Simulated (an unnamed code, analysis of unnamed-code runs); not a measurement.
**Optical absorption of AlH3 (R-3c) with V_H**

Aim: the independent-particle absorption of cells with V_H in several charge states. Model: a cell of 64 host atoms with 1 H taken out, relaxed beforehand.

Calculated with the unnamed code; plane-wave PAW DFT, r2SCAN; independent-particle dielectric function of a defect supercell.

Report form: the programs' logs are mostly left out.

### Step 1. The structure

The cell holds 63 atoms: 16 Al and 47 H. Cell: a = 9.364 Å, b = 9.364 Å, c = 9.364 Å, α = 56.5°, β = 56.5°, γ = 56.5°. It derives from AlH3 (space group R-3c). Nearest the centre at fractional (0.375, 0.561, 0.689): Al57 at 1.66 Å, Al25 at 1.66 Å, H30 at 2.35 Å, H13 at 2.35 Å, H28 at 2.38 Å, H23 at 2.39 Å, H42 at 2.39 Å, H31 at 2.40 Å.

The cell's shortest repeat is 8.9 Å.

### Step 2. The defect cell, charge 0, moment 1

Transitions between the cell's levels are summed on a mesh, with many empty bands, at the relaxed structure of each charge.

abs.q0_M1/input.yaml reads:

```yaml
crystal:
  lattice:
    - [4.43282735, 2.5592941, 7.84086127]
    - [-4.43282735, 2.5592941, 7.84086127]
    - [0.0, -5.11858809, 7.8408613]
  atoms:
    - { symbol: Al, position: [0.24990896007, 0.24928712953, 0.25055966797] }
    - { symbol: Al, position: [0.00087587145, -0.00190556503, -0.00010369575] }
    - { symbol: H, position: [0.19201918608, 0.37309068083, 0.05843659258] }
    - { symbol: H, position: [0.37451074448, 0.05652352466, 0.19349035847] }
    - { symbol: H, position: [0.44267595332, 0.3063892917, 0.12613098478] }
    - { symbol: H, position: [0.12523295002, 0.44195942613, 0.30769971266] }
    - { symbol: H, position: [0.30754987798, 0.12388408365, 0.44297680388] }
    - { symbol: H, position: [0.05671974653, 0.1927350347, 0.37517822727] }
    - { symbol: Al, position: [0.2487374321, 0.24952654855, 0.75114482548] }
    - { symbol: Al, position: [-0.00118815965, 0.00070136951, 0.49889937606] }
    - { symbol: H, position: [0.19224989487, 0.3758251699, 0.55782989372] }
    - { symbol: H, position: [0.37569895042, 0.05817926183, 0.69153961176] }
    - { symbol: H, position: [0.43672681812, 0.31281541947, 0.63342654421] }
    - { symbol: H, position: [0.12020316434, 0.44027571778, 0.81024698338] }
    - { symbol: H, position: [0.30640441814, 0.12397846304, 0.94357011802] }
    - { symbol: H, position: [0.05823460963, 0.18989199409, 0.87314863125] }
    - { symbol: Al, position: [0.24811689243, 0.75082355655, 0.2502954757] }
    - { symbol: Al, position: [-0.00057999775, 0.49855251876, 0.00072362334] }
    - { symbol: H, position: [0.19297797295, 0.87442271478, 0.05680576906] }
    - { symbol: H, position: [0.37322255058, 0.5584920623, 0.19193502779] }
    - { symbol: H, position: [0.44142304065, 0.80708108004, 0.12587919515] }
    - { symbol: H, position: [0.12193952569, 0.94493103469, 0.30543324542] }
    - { symbol: H, position: [0.30178506277, 0.6286663612, 0.4455186064] }
    - { symbol: H, position: [0.05606117077, 0.69298763964, 0.37473046549] }
    - { symbol: Al, position: [0.25402676468, 0.74731276736, 0.74479950353] }
    - { symbol: Al, position: [-0.00034436646, 0.49989850943, 0.50010487784] }
    - { symbol: H, position: [0.19294706912, 0.87369653449, 0.55396703978] }
    - { symbol: H, position: [0.44719737334, 0.80440416245, 0.62149668796] }
    - { symbol: H, position: [0.12833935827, 0.93570102634, 0.80836829043] }
    - { symbol: H, position: [0.31217851368, 0.61649676915, 0.93739880852] }
    - { symbol: H, position: [0.06264636915, 0.68745152116, 0.8702585158] }
    - { symbol: Al, position: [0.74801888554, 0.25020061866, 0.25199421858] }
    - { symbol: Al, position: [0.49911737395, -0.00054647865, 0.00079038781] }
    - { symbol: H, position: [0.69075078578, 0.37703592659, 0.06009354209] }
    - { symbol: H, position: [0.87445221487, 0.05899231626, 0.19105511555] }
    - { symbol: H, position: [0.93959158744, 0.30783792491, 0.12827185857] }
    - { symbol: H, position: [0.62055822041, 0.44164572929, 0.31449915696] }
    - { symbol: H, position: [0.80543260856, 0.12528226967, 0.4437934753] }
    - { symbol: H, position: [0.55592816865, 0.19331647727, 0.37547357643] }
    - { symbol: Al, position: [0.74949149002, 0.24943164425, 0.75146868924] }
    - { symbol: Al, position: [0.50085630327, -0.00027063933, 0.49922438755] }
    - { symbol: H, position: [0.68640994629, 0.37971694378, 0.56250037913] }
    - { symbol: H, position: [0.87334097676, 0.05808065737, 0.69207241013] }
    - { symbol: H, position: [0.94217215158, 0.30742422435, 0.62447150444] }
    - { symbol: H, position: [0.62858416791, 0.43990033159, 0.80974030816] }
    - { symbol: H, position: [0.80927841736, 0.12186641067, 0.94218259665] }
    - { symbol: H, position: [0.55695695215, 0.19164482452, 0.87701352151] }
    - { symbol: Al, position: [0.75015014895, 0.75117549066, 0.24931932993] }
    - { symbol: Al, position: [0.50025411119, 0.49886592841, 0.00060371433] }
    - { symbol: H, position: [0.69229185508, 0.87475608088, 0.05723336335] }
    - { symbol: H, position: [0.87556428838, 0.55801125836, 0.1919837546] }
    - { symbol: H, position: [0.94350471143, 0.80632813819, 0.12465462157] }
    - { symbol: H, position: [0.62694143901, 0.94459498029, 0.30509268485] }
    - { symbol: H, position: [0.80746510386, 0.62517258228, 0.44195806339] }
    - { symbol: H, position: [0.55599642483, 0.69621628911, 0.3763420233] }
    - { symbol: Al, position: [0.74931488669, 0.74993088232, 0.75022824822] }
    - { symbol: Al, position: [0.4948815489, 0.5054419789, 0.50271775757] }
    - { symbol: H, position: [0.69288847497, 0.87538390006, 0.55710328528] }
    - { symbol: H, position: [0.8744824637, 0.55759374492, 0.69246494866] }
    - { symbol: H, position: [0.9415367327, 0.80802271679, 0.62488364381] }
    - { symbol: H, position: [0.62364351452, 0.94239163953, 0.80809764193] }
    - { symbol: H, position: [0.80672385037, 0.62545663476, 0.94269807621] }
    - { symbol: H, position: [0.55667421748, 0.69226516216, 0.87405016862] }
  host:
    repeats: [2, 2, 2]
    atoms:
      - { symbol: Al, position: [0.5, 0.5, 0.5] }
      - { symbol: Al, position: [0.0, 0.0, 0.0] }
      # ... 6 more atoms of the perfect host
basis:
  ecutwfc: 500
  xc_grid: 2
hamiltonian:
  xc: r2scan
kpoints:
  mp_grid: { grid: [1, 1, 1] }
magnetization:
  spin_polarized: true
  initial_magnetization: 1
  spin_locking: { lock_magnetization: hard }
scf:
  occupations: { method: fermi_dirac, width: 0.01 }
  max_iter: 60
  n_extra_bands: 138
output:
  optics:
    e_range: [0.0, 8.0]
    de: 0.025
    sigma: 0.1
    kdotp_interpolation: "off"
    nscf_kmesh: { grid: [2, 2, 2] }
checkpoint:
  read: "../q0_M1.relax_smeared.run"
```

Run with:

```sh
$ dft run input.yaml --threads 4 --pin off --max-ram 7536MiB --backend cpu --events-out ev --progress --plain --runs-dir out
```

Run time: 90 s. Hardware: 4 threads of Arm Neoverse V2, shared host; peak memory 2.9 GiB; 5.9 min of CPU time.

### Step 3. The defect cell, charge +1

abs.qp1/input.yaml differs from abs.q0_M1/input.yaml in the positions (at this state's minimum) and in:

```yaml
total_charge: 1
checkpoint:
  read: "../qp1.relax_smeared.run"
```

Left out against it: magnetization.

Wall time 55 s (4 threads); peak memory 2.6 GiB; 3.5 min of CPU time.

### Step 4. The perfect host on the matching mesh

The host's mesh is the supercell's, unfolded, so that both sums run over the same wave vectors; the defect cells' densities come from the zone centre alone.

abs.host/input.yaml reads:

```yaml
crystal:
  lattice:
    - [2.2164136741, 1.2796470481, 3.9204306345]
    - [-2.2164136741, 1.2796470481, 3.9204306345]
    - [0.0, -2.5592940461, 3.9204306509]
  atoms:
    - { symbol: Al, position: [0.5, 0.5, 0.5] }
    - { symbol: Al, position: [0.0, 0.0, 0.0] }
    - { symbol: H, position: [0.3773282172, 0.75, 0.1226717828] }
    - { symbol: H, position: [0.75, 0.1226717828, 0.3773282172] }
    - { symbol: H, position: [0.8773282172, 0.6226717828, 0.25] }
    - { symbol: H, position: [0.25, 0.8773282172, 0.6226717828] }
    - { symbol: H, position: [0.6226717828, 0.25, 0.8773282172] }
    - { symbol: H, position: [0.1226717828, 0.3773282172, 0.75] }
basis:
  ecutwfc: 500
  xc_grid: 2
hamiltonian:
  xc: r2scan
kpoints:
  mp_grid: { grid: [4, 4, 4] }
scf:
  occupations: { method: fixed }
  n_extra_bands: 16
output:
  optics:
    e_range: [0.0, 8.0]
    de: 0.025
    sigma: 0.1
    kdotp_interpolation: "off"
    nscf_kmesh: { grid: [4, 4, 4] }
```

It took 1.9 s on 4 threads; peak memory 0.33 GiB.

### Step 5. Compared

The mean ε₂ has structure finer than the step of the table below, so its rows give means over 0.25 eV, whole bins alone (the curve runs from 0 to 8 eV). Peaks (eV: height): host 6.350: 15.3, 6.900: 17.1, 7.275: 13.4, 7.625: 10.6; charge 0 6.300: 13.1, 6.875: 14.6, 7.450: 12.0, 7.900: 6.96; charge +1 6.175: 11.3, 6.825: 11.4.

Table of mean ε₂ by photon energy; means over each step:

```
photon energy (eV)    host  charge 0  charge +1
              0.50       0    1.5e-5          0
              0.75       0     0.161          0
              1.00       0     0.372          0
              1.25       0    7.7e-4          0
              1.50       0         0          0
              1.75       0     0.123          0
              2.00       0     0.404          0
              2.25       0    0.0203          0
              2.50       0     0.508          0
              2.75       0    0.0509          0
              3.00       0     0.152     5.5e-4
              3.25       0     0.308     1.7e-4
              3.50       0     0.393     0.0138
              3.75       0     0.593     0.0383
              4.00       0     0.498      0.105
              4.25  1.7e-4     0.533      0.278
              4.50  0.0167     0.943      0.334
              4.75   0.753      1.80       1.22
              5.00   0.384     0.974      0.571
              5.25  0.0910      1.58      0.863
              5.50    1.32      1.63       2.29
              5.75   0.947      2.25       3.43
              6.00    4.73      6.39       7.09
              6.25    12.0      11.9       9.76
              6.50    9.78      8.23       8.48
              6.75    9.52      8.90       10.4
              7.00    9.87      11.2       9.85
              7.25    11.2      9.23       9.40
              7.50    9.48      10.3       9.28
              7.75    6.86      5.63       6.66
```

### Step 6. Results

| Item | Value |
| --- | --- |
| direct onset of the host (ε₂ over 0.05) | 4.65 eV |
| tallest peaks under the host's onset, charge 0 | 0.90 eV (ε₂ 0.74), 1.93 eV (ε₂ 0.72), 2.52 eV (ε₂ 0.74), 3.67 eV (ε₂ 0.85) |
| tallest peaks under the host's onset, charge plus 1 | 3.90 eV (ε₂ 0.10), 4.38 eV (ε₂ 0.40) |

What this shows: At charge 0, the defect absorbs under the host's onset, first at 0.90 eV. At charge +1, the defect absorbs under the host's onset, first at 3.90 eV. Heights belong to one defect in 63 atoms, a concentration far above any doping. Independent particles: no excitons, no local fields and no lattice relaxation, on a coarse mesh: a row of peaks from a defect level into a band is a continuum sampled at few points, and ripples above the gap aren't structure. The onset is that of direct transitions, less the broadening. Keep in mind: sampling at the zone centre alone can move energies of charged and open-shell states by tenths of an eV or more in cells of this size; the images are only 8.9 Å apart; r2SCAN makes the gap too small and tends to spread out bound carriers.

[Logs are printed without paths, hosts, clocks, repeated set-up lines and the standing remarks that a program may print on its own settings, such as how far it seeks lower states.]

[Hosts, paths, dates, database ids (printed as entryN), source tags and the programs' standing remarks are cut or masked in the printed files.]

[For some hosts the program warned that the k-mesh of the response run may be too coarse for force constants and the static dielectric constant; such warnings are not shown here.]
